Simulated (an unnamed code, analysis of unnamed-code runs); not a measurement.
# The vacancy V_Sr in SrAl2S4 (Cccm) at charge 0

How does the lattice of SrAl2S4 (Cccm) respond to V_Sr at charge 0, and which states lie at the filling edge? The model is a cell of 56 host atoms with 1 Sr taken out.

Method: plane-wave PAW DFT, PBEsol; relaxation and single points of a defect supercell, in the unnamed code.

### Step 1. The starting structure

The cell holds 55 atoms: 7 Sr, 16 Al and 32 S. Its edges and angles: a = 14.695 Å, b = 11.978 Å, c = 11.937 Å, α = 75.8°, β = 52.2°, γ = 52.0°. It derives from SrAl2S4 (space group Cccm). Nearest the centre at fractional (0.875, 0.375, 0.125): S30 at 3.07 Å, S26 at 3.07 Å, S34 at 3.07 Å, S37 at 3.07 Å, S46 at 3.11 Å, S42 at 3.11 Å, S43 at 3.11 Å, S44 at 3.11 Å.

Known beforehand: the electronic dielectric constant, (5.15, 4.65, 4.64), and the static one, (9.32, 8.46, 7.92), from a response run on this crystal (DFPT, PBEsol) at that run's own cell.

The cell's shortest repeat is 11.8 Å.

### Step 2. Geometry, PBEsol

Each atom starts 0.05 Å or so off its site in a random direction: a symmetric start keeps its symmetry, and would miss off-centre moves and Jahn–Teller distortions. Forces are taken at the zone centre alone.

q0.relax_smeared/input.yaml

```yaml
crystal:
  lattice:
    - [0.0, 10.36681709, 10.41477452]
    - [5.91708563, 0.0, 10.41477452]
    - [5.91708563, 10.36681709, 0.0]
  atoms:
    - { symbol: Sr, position: [0.375, 0.875, 0.125] }
    - { symbol: Sr, position: [0.375, 0.875, 0.625] }
    - { symbol: Sr, position: [0.875, 0.375, 0.125] }
    - { symbol: Sr, position: [0.875, 0.375, 0.625] }
    - { symbol: Sr, position: [0.125, 0.625, 0.375] }
    - { symbol: Sr, position: [0.125, 0.625, 0.875] }
    - { symbol: Sr, position: [0.625, 0.125, 0.375] }
    - { symbol: Sr, position: [0.625, 0.125, 0.875] }
    - { symbol: Al, position: [0.11860939, 0.88139061, 0.11981368] }
    - { symbol: Al, position: [0.11860939, 0.88139061, 0.61981368] }
    - { symbol: Al, position: [0.61860939, 0.38139061, 0.11981368] }
    - { symbol: Al, position: [0.61860939, 0.38139061, 0.61981368] }
    - { symbol: Al, position: [0.38139061, 0.61860939, 0.38018632] }
    - { symbol: Al, position: [0.38139061, 0.61860939, 0.88018632] }
    - { symbol: Al, position: [0.88139061, 0.11860939, 0.38018632] }
    - { symbol: Al, position: [0.88139061, 0.11860939, 0.88018632] }
    - { symbol: Al, position: [0.36981368, 0.13018632, 0.36860939] }
    - { symbol: Al, position: [0.36981368, 0.13018632, 0.86860939] }
    - { symbol: Al, position: [0.86981368, 0.63018632, 0.36860939] }
    - { symbol: Al, position: [0.86981368, 0.63018632, 0.86860939] }
    - { symbol: Al, position: [0.13018632, 0.36981368, 0.13139061] }
    - { symbol: Al, position: [0.13018632, 0.36981368, 0.63139061] }
    - { symbol: Al, position: [0.63018632, 0.86981368, 0.13139061] }
    - { symbol: Al, position: [0.63018632, 0.86981368, 0.63139061] }
    - { symbol: S, position: [0.32363615, 0.67636385, 0.09106717] }
    - { symbol: S, position: [0.32363615, 0.67636385, 0.59106717] }
    - { symbol: S, position: [0.82363615, 0.17636385, 0.09106717] }
    - { symbol: S, position: [0.82363615, 0.17636385, 0.59106717] }
    - { symbol: S, position: [0.17636385, 0.82363615, 0.40893283] }
    - { symbol: S, position: [0.17636385, 0.82363615, 0.90893283] }
    - { symbol: S, position: [0.67636385, 0.32363615, 0.40893283] }
    - { symbol: S, position: [0.67636385, 0.32363615, 0.90893283] }
    - { symbol: S, position: [0.34106717, 0.15893283, 0.07363615] }
    - { symbol: S, position: [0.34106717, 0.15893283, 0.57363615] }
    - { symbol: S, position: [0.84106717, 0.65893283, 0.07363615] }
    - { symbol: S, position: [0.84106717, 0.65893283, 0.57363615] }
    - { symbol: S, position: [0.15893283, 0.34106717, 0.42636385] }
    - { symbol: S, position: [0.15893283, 0.34106717, 0.92636385] }
    - { symbol: S, position: [0.65893283, 0.84106717, 0.42636385] }
    - { symbol: S, position: [0.65893283, 0.84106717, 0.92636385] }
    - { symbol: S, position: [0.41743096, 0.91743096, 0.33256904] }
    - { symbol: S, position: [0.41743096, 0.91743096, 0.83256904] }
    - { symbol: S, position: [0.91743096, 0.41743096, 0.33256904] }
    - { symbol: S, position: [0.91743096, 0.41743096, 0.83256904] }
    - { symbol: S, position: [0.08256904, 0.08256904, 0.16743096] }
    - { symbol: S, position: [0.08256904, 0.08256904, 0.66743096] }
    - { symbol: S, position: [0.58256904, 0.58256904, 0.16743096] }
    - { symbol: S, position: [0.58256904, 0.58256904, 0.66743096] }
    - { symbol: S, position: [0.08256904, 0.58256904, 0.16743096] }
    - { symbol: S, position: [0.08256904, 0.58256904, 0.66743096] }
    - { symbol: S, position: [0.58256904, 0.08256904, 0.16743096] }
    - { symbol: S, position: [0.58256904, 0.08256904, 0.66743096] }
    - { symbol: S, position: [0.41743096, 0.41743096, 0.33256904] }
    - { symbol: S, position: [0.41743096, 0.41743096, 0.83256904] }
    - { symbol: S, position: [0.91743096, 0.91743096, 0.33256904] }
    - { symbol: S, position: [0.91743096, 0.91743096, 0.83256904] }
  supercell: [1, 1, 1]
  defects: [{ vacancy: 2 }]
basis:
  ecutwfc: 420
  xc_grid: 2
hamiltonian:
  xc: pbesol
kpoints:
  mp_grid: { grid: [1, 1, 1] }
scf:
  occupations: { method: fermi_dirac, width: 0.01 }
  max_iter: 100
output:
  forces: true
  charged_corrections: { epsilon: [5.15, 4.65, 4.64], static_epsilon: [9.32, 8.46, 7.92] }
relax:
  f_tol: 0.01
  max_steps: 80
  random_displacement: { amplitude: 0.05, seed: 7222 }
checkpoint:
  write: "../q0.relax_smeared.run"
  compress: false
  write_wavefunctions: true
  write_every: 100000
```

Launch:

```bash
$ dft run input.yaml --threads 4 --pin off --max-ram 7536MiB --backend cpu --events-out ev --progress --plain --runs-dir out
```

Numbers of over 12 decimals in the logs are rounded to 6 here.

What it wrote:

```text
[... repeated set-up lines and file paths are left out, and long positions are rounded to six places ...]
Engine: dft, aarch64-unknown-linux-gnu
Pseudopotentials: kind: paw
Pseudopotential: Sr, paw, valence charge 10, recommended cutoff 420 eV (normal), Sr.paw
Pseudopotential: Al, paw, valence charge 3, recommended cutoff 420 eV (normal), Al.paw
Pseudopotential: S, paw, valence charge 6, recommended cutoff 420 eV (normal), S.paw
Functional definition: PBEsol
  exchange = pbesol_x
  correlation = pbesol_c
Crystal: 55 atoms, lattice volume = 1277.713 Å³
Basis set: ecut = 420 eV, 24919 PW (Γ), exchange–correlation on 200×162×160 points (8 copies of the dense FFT grid, shifted against one another)
Bands: 210, of which v1, the nominal top of the filled ones, is band 155 counted from 1 (154 counted from 0)
Symmetry: 1 space group operations
k-points: 1
Non-local potential: Sr, projectors of the file, l = 0: 3, l = 1: 2, l = 2: 2
Non-local potential: Al, projectors of the file, l = 0: 2, l = 1: 2, l = 2: 1
Non-local potential: S, projectors of the file, l = 0: 2, l = 1: 2, l = 2: 2
PAW form: soft (Blöchl's): semilocal exchange-correlation on the pseudo side does not see the compensation charge
PAW frozen core: Sr, regenerated for the run's functional, and the local potential with it (the file was generated under x = pbe(κ = 0.804, μ = 0.219515), c = pbe(β = 0.066725))
PAW frozen core: Al, regenerated for the run's functional, and the local potential with it (the file was generated under x = pbe(κ = 0.804, μ = 0.219515), c = pbe(β = 0.066725))
PAW frozen core: S, regenerated for the run's functional, and the local potential with it (the file was generated under x = pbe(κ = 0.804, μ = 0.219515), c = pbe(β = 0.066725))
PAW one-centre angular grid: Sr, 110 points (default); XC on 64 Gauss nodes
PAW one-centre angular grid: Al, 110 points (default); XC on 64 Gauss nodes
PAW one-centre angular grid: S, 110 points (default); XC on 64 Gauss nodes
Initial density: superposition of atomic densities (neutral atoms: chi_scale 0, normalization atom), corrected by the library's trained network
Initial wavefunctions: pseudopotential atomic-orbital guess
Functional: x = pbesol(κ = 0.804, μ = 0.123457), c = pbesol(β = 0.046)
SCF iter   1: F=—  HF=-61228.861637 eV  |F-HF|=—  |Δ(HF+E_count)|=         —  Δρ=6.21e-3  dr2=1.50e0  ethr=1.77e-3  ⟨swp⟩=9.0  Hψ=1115  notcnv=0  defer=40
preconditioner: auto → LDOS  [metal: Δε(μ)=0.010 eV  Ē_g=11.094 eV  σ=0.010 eV  W_gap=0.25  n_scr=192 (ndim 8)  ℏωp=17.9 eV  f_vac=0.046  D(μ)=93.86/eV (n_scr^D=1006)  β→1.0]
SCF iter   2: F=—  HF=-61228.681514 eV  |F-HF|=—  |Δ(HF+E_count)|=   1.80e-1  Δρ=4.79e-3  dr2=8.21e-1  ethr=4.83e-4  ⟨swp⟩=3.0  Hψ=360  notcnv=0  defer=50
SCF iter   3: F=—  HF=-61228.659679 eV  |F-HF|=—  |Δ(HF+E_count)|=   2.18e-2  Δρ=3.73e-3  dr2=6.77e-1  ethr=2.65e-4  ⟨swp⟩=2.0  Hψ=259  notcnv=0  defer=50
SCF iter   4: F=—  HF=-61228.596801 eV  |F-HF|=—  |Δ(HF+E_count)|=   6.29e-2  Δρ=2.82e-3  dr2=3.71e-1  ethr=2.18e-4  ⟨swp⟩=2.0  Hψ=259  notcnv=0  defer=50
SCF iter   5: F=—  HF=-61228.549350 eV  |F-HF|=—  |Δ(HF+E_count)|=   4.75e-2  Δρ=1.57e-3  dr2=1.22e-1  ethr=1.20e-4  ⟨swp⟩=2.0  Hψ=191  notcnv=0  defer=50
SCF iter   6: F=—  HF=-61228.533524 eV  |F-HF|=—  |Δ(HF+E_count)|=   1.58e-2  Δρ=8.93e-4  dr2=4.04e-2  ethr=3.93e-5  ⟨swp⟩=4.0  Hψ=272  notcnv=0  defer=50
SCF iter   7: F=—  HF=-61228.529186 eV  |F-HF|=—  |Δ(HF+E_count)|=   4.34e-3  Δρ=5.98e-4  dr2=1.68e-2  ethr=1.30e-5  ⟨swp⟩=6.0  Hψ=344  notcnv=0  defer=49
SCF iter   8: F=—  HF=-61228.526591 eV  |F-HF|=—  |Δ(HF+E_count)|=   2.60e-3  Δρ=3.45e-4  dr2=5.38e-3  ethr=5.41e-6  ⟨swp⟩=2.0  Hψ=258  notcnv=0  defer=49
SCF iter   9: F=—  HF=-61228.525987 eV  |F-HF|=—  |Δ(HF+E_count)|=   6.04e-4  Δρ=2.32e-4  dr2=2.19e-3  ethr=1.74e-6  ⟨swp⟩=2.0  Hψ=248  notcnv=0  defer=49
SCF iter  10: F=—  HF=-61228.526920 eV  |F-HF|=—  |Δ(HF+E_count)|=   9.33e-4  Δρ=1.73e-4  dr2=1.20e-3  ethr=7.05e-7  ⟨swp⟩=1.0  Hψ=210  notcnv=0  defer=49
SCF iter  11: F=—  HF=-61228.526792 eV  |F-HF|=—  |Δ(HF+E_count)|=   1.28e-4  Δρ=1.15e-4  dr2=4.95e-4  ethr=3.87e-7  ⟨swp⟩=2.0  Hψ=257  notcnv=0  defer=49
SCF iter  12: F=—  HF=-61228.526748 eV  |F-HF|=—  |Δ(HF+E_count)|=   4.47e-5  Δρ=6.88e-5  dr2=1.76e-4  ethr=1.60e-7  ⟨swp⟩=2.0  Hψ=257  notcnv=0  defer=49
SCF iter  13: F=—  HF=-61228.526731 eV  |F-HF|=—  |Δ(HF+E_count)|=   1.68e-5  Δρ=4.26e-5  dr2=6.53e-5  ethr=5.69e-8  ⟨swp⟩=3.0  Hψ=242  notcnv=0  defer=49
SCF iter  14: F=—  HF=-61228.526726 eV  |F-HF|=—  |Δ(HF+E_count)|=   4.82e-6  Δρ=2.51e-5  dr2=2.61e-5  ethr=2.11e-8  ⟨swp⟩=3.0  Hψ=267  notcnv=0  defer=49
SCF iter  15: F=—  HF=-61228.526724 eV  |F-HF|=—  |Δ(HF+E_count)|=   2.05e-6  Δρ=1.45e-5  dr2=9.47e-6  ethr=8.41e-9  ⟨swp⟩=2.0  Hψ=268  notcnv=0  defer=49
SCF iter  16: F=—  HF=-61228.526723 eV  |F-HF|=—  |Δ(HF+E_count)|=   7.72e-7  Δρ=8.76e-6  dr2=3.37e-6  ethr=3.05e-9  ⟨swp⟩=2.0  Hψ=257  notcnv=0  defer=49
SCF iter  17: F=-61228.526722 eV  HF=-61228.526723 eV  |F-HF|=1.21e-6  |Δ(HF+E_count)|=   2.67e-7  Δρ=5.60e-6  dr2=1.41e-6  ethr=8.06e-10  ⟨swp⟩=3.0  Hψ=519  notcnv=0
SCF 1 converged in 17 iterations: F = -61228.526722 eV  dr2 = 1.41e-6
  greatest PAW one-centre occupation: 0.986 electrons in one spin orbital (limit 2), on the Sr atom at site 2 (counted from 0), in its partial waves of l = 0
relax step   1: F+E_penalty+E_count = -61228.52672164 eV  Δ(F+E_penalty+E_count) = +0.000e0 eV  max|allowed force component| = 1.291e0 eV/Å  Δτ_max = 0.0000 Å  (17 SCF iters, dr2 threshold 2.50e-6 eV, accepted)
[... the SCF cycles and remarks between the steps are left out from here to the last step ...]
relax step   2: F+E_penalty+E_count = -61229.21133254 eV  Δ(F+E_penalty+E_count) = -6.846e-1 eV  max|allowed force component| = 5.621e-1 eV/Å  Δτ_max = 0.1233 Å  (8 SCF iters, dr2 threshold 1.00e-4 eV, accepted)
relax step   3: F+E_penalty+E_count = -61229.37858868 eV  Δ(F+E_penalty+E_count) = -1.673e-1 eV  max|allowed force component| = 4.121e-2 eV/Å  Δτ_max = 0.0749 Å  (9 SCF iters, dr2 threshold 1.97e-5 eV, accepted)
relax step   4: F+E_penalty+E_count = -61229.38115598 eV  Δ(F+E_penalty+E_count) = -2.567e-3 eV  max|allowed force component| = 9.811e-3 eV/Å  Δτ_max = 0.0136 Å  (11 SCF iters, dr2 threshold 1.06e-7 eV, accepted)
iter 1 solved again at ethr=1.65e-11 eV; its pass at ethr=3.10e-3 eV (dr2=5.10e-8 eV) is discarded
SCF iter   1: F=—  HF=-61229.381181 eV  |F-HF|=—  |Δ(HF+E_count)|=         —  Δρ=1.14e-6  dr2=5.11e-8  ethr=1.65e-11  ⟨swp⟩=1.0  Hψ=585  notcnv=0  defer=46
SCF iter   2: F=-61229.381156 eV  HF=-61229.381156 eV  |F-HF|=2.77e-8  |Δ(HF+E_count)|=   2.49e-5  Δρ=9.18e-7  dr2=3.14e-8  ethr=1.65e-11  ⟨swp⟩=4.0  Hψ=519  notcnv=0
SCF 5 converged in 2 iterations: F = -61229.381156 eV  dr2 = 3.14e-8
relax step   5: F+E_penalty+E_count = -61229.38115600 eV  Δ(F+E_penalty+E_count) = -1.454e-8 eV  max|allowed force component| = 9.813e-3 eV/Å  Δτ_max = 0.0000 Å  (2 SCF iters, accepted)
NSCF: frozen V_eff on 1 k-points
the band table was solved once a step of the walk had ended and its energy, with any forces and stress, was formed, with the checks that follow a solve (1076 applications of the Hamiltonian). They found nothing against the state; [...]
SCF converged after 2 iterations
Free energy (F): -61229.381156 eV
Harris-Foulkes:  -61229.381156 eV  (|F-HF|=2.77e-8)
Internal energy: -61229.362285 eV  (E = F + TS)
E sigma→0 (E₀):  -61229.371720 eV
Entropy (-TS):   -0.018871 eV (-0.343 meV/atom)
Fermi energy:    4.107106 eV
--- Per-component energies (eV) ---
  E_band       = -979.134592
  E_kinetic    = 5531.316423
  E_local      = -10110.143040  (includes V_loc(G=0)·N_el)
  E_nonlocal   = 2500.185002
  E_hartree    = 3011.614155
  E_xc         = -4923.593729
  E_vxc        = -4413.125857  (∫ρ·V_xc dr)
  E_paw        = -44482.894846  (= ΣΔE_a)
  E_vpaw       = -510.595721  (= ΣTr[D̂ρ^β])
  E_aug_tail   = 0.000001  (compensation charges beyond the density's cutoff)
  E_ewald      = -12759.075284
  E_core_change = 3.229034  (= ΣΔE_core)
  E_smearing   = -0.018871  (= −TS)
  E_closure    = -0.000000  (closes the sum)
  Σ components = -61229.381156   (vs F -61229.381156, Δ=0.00e0)
--- Forces (eV/Å), atoms counted from 1 ---
  atom   1  Sr    -0.00062875    -0.00132163    -0.00317346
  atom   2  Sr    -0.00097072     0.00102498     0.00162192
  [... 7 atoms left out ...]
  atom  10  Al    -0.00793693     0.00534775     0.00221016
  [... 9 atoms left out ...]
  atom  20  Al    -0.00324864    -0.00501340    -0.00390353
  [... 5 atoms left out ...]
  atom  26  S      0.00190626     0.00046663    -0.00265542
  [... 3 atoms left out ...]
  atom  30  S      0.00138921     0.00168353    -0.00407643
  [... 3 atoms left out ...]
  atom  34  S     -0.00168542    -0.00340246     0.00185263
  [... 2 atoms left out ...]
  atom  37  S      0.00356311     0.00288329     0.00334921
  [... 4 atoms left out ...]
  atom  42  S     -0.00279746     0.00178899     0.00431576
  atom  43  S      0.00364862    -0.00277793     0.00068176
  atom  44  S      0.00009721     0.00182040     0.00112927
  [... 1 atom left out ...]
  atom  46  S     -0.00383221    -0.00428061     0.00056565
  [... 9 atoms left out ...]
  max |Σ_I F_I| component: 9.35e-5 eV/Å
--- Band table (eV) ---
  k-point 0: bands = ["-29.5821", "-29.5749", "-29.5325", "-29.3884", [... 202 left out ...] "10.2669", "10.2810", "10.4040", "10.4506"]
--- Relaxed structure (5 steps of the walk, 5 accepted, 0 SCFs on fresh bases) ---
  F+E_penalty+E_count = -61229.38115600 eV   max|allowed force component| = 9.813e-3 eV/Å
  atoms:
    - { symbol: Sr, position: [0.375440, 0.875296, 0.124886] }
    - { symbol: Sr, position: [0.374769, 0.874991, 0.625477] }
    [... 7 atoms left out ...]
    - { symbol: Al, position: [0.626412, 0.381578, 0.119269] }
    [... 9 atoms left out ...]
    - { symbol: Al, position: [0.122710, 0.368971, 0.131786] }
    [... 5 atoms left out ...]
    - { symbol: S, position: [0.825790, 0.172284, 0.091650] }
    [... 3 atoms left out ...]
    - { symbol: S, position: [0.672403, 0.325765, 0.410488] }
    [... 3 atoms left out ...]
    - { symbol: S, position: [0.841416, 0.660106, 0.076162] }
    [... 2 atoms left out ...]
    - { symbol: S, position: [0.160160, 0.341242, 0.922591] }
    [... 4 atoms left out ...]
    - { symbol: S, position: [0.914920, 0.416485, 0.339100] }
    - { symbol: S, position: [0.916278, 0.414983, 0.829905] }
    - { symbol: S, position: [0.088634, 0.079417, 0.165692] }
    [... 1 atom left out ...]
    - { symbol: S, position: [0.579585, 0.588688, 0.166869] }
    [... 9 atoms left out ...]
```

Wall time 33 s (4 threads of Arm Neoverse V2, shared host); peak memory 1.3 GiB.

Relaxation path:

| step | energy less that of the first step (eV) | largest force component (eV/Å) |
| --- | --- | --- |
| 1 | 0.0000 | 1.2914 |
| 2 | -0.6846 | 0.5621 |
| 3 | -0.8519 | 0.0412 |
| 4 | -0.8544 | 0.0098 |
| 5 | -0.8544 | 0.0098 |

The atoms that moved most (Å, from the sites as typed, ahead of the random displacement, the mean shift of all atoms taken out):

| atom | dx | dy | dz | length |
| --- | --- | --- | --- | --- |
| Al20 | -0.004 | -0.075 | -0.084 | 0.113 |
| Al19 | 0.004 | 0.073 | -0.086 | 0.113 |
| Al10 | -0.003 | 0.073 | 0.086 | 0.113 |
| Al14 | 0.004 | -0.072 | 0.083 | 0.110 |
| S43 | -0.031 | -0.042 | -0.035 | 0.063 |
| S44 | -0.030 | 0.043 | 0.033 | 0.062 |
| S42 | 0.032 | 0.040 | -0.034 | 0.061 |
| S46 | 0.032 | -0.039 | 0.035 | 0.061 |

The largest force component ends at 0.0098 eV/Å, within the tolerance of 0.01 eV/Å. The energy fell by 0.85 eV, counted from the randomly displaced start.

Neighbours of the ideal centre at the end:

| atom | distance (Å) |
| --- | --- |
| S37 | 3.089 |
| S34 | 3.090 |
| S26 | 3.093 |
| S30 | 3.094 |
| S43 | 3.149 |
| S46 | 3.150 |
| S42 | 3.153 |
| S44 | 3.155 |

(Part 1 of 2 ends here.)

[Logs are printed without paths, hosts, clocks, repeated set-up lines and the standing remarks that a program may print on its own settings, such as how far it seeks lower states.]

[Hosts, paths, dates, database ids (printed as entryN), source tags and the programs' standing remarks are cut or masked in the printed files.]

[A defect's name tells the site on which it was built; relaxed atoms can leave that site.]

[For some hosts the program warned that the k-mesh of the response run may be too coarse for force constants and the static dielectric constant; such warnings are not shown here.]
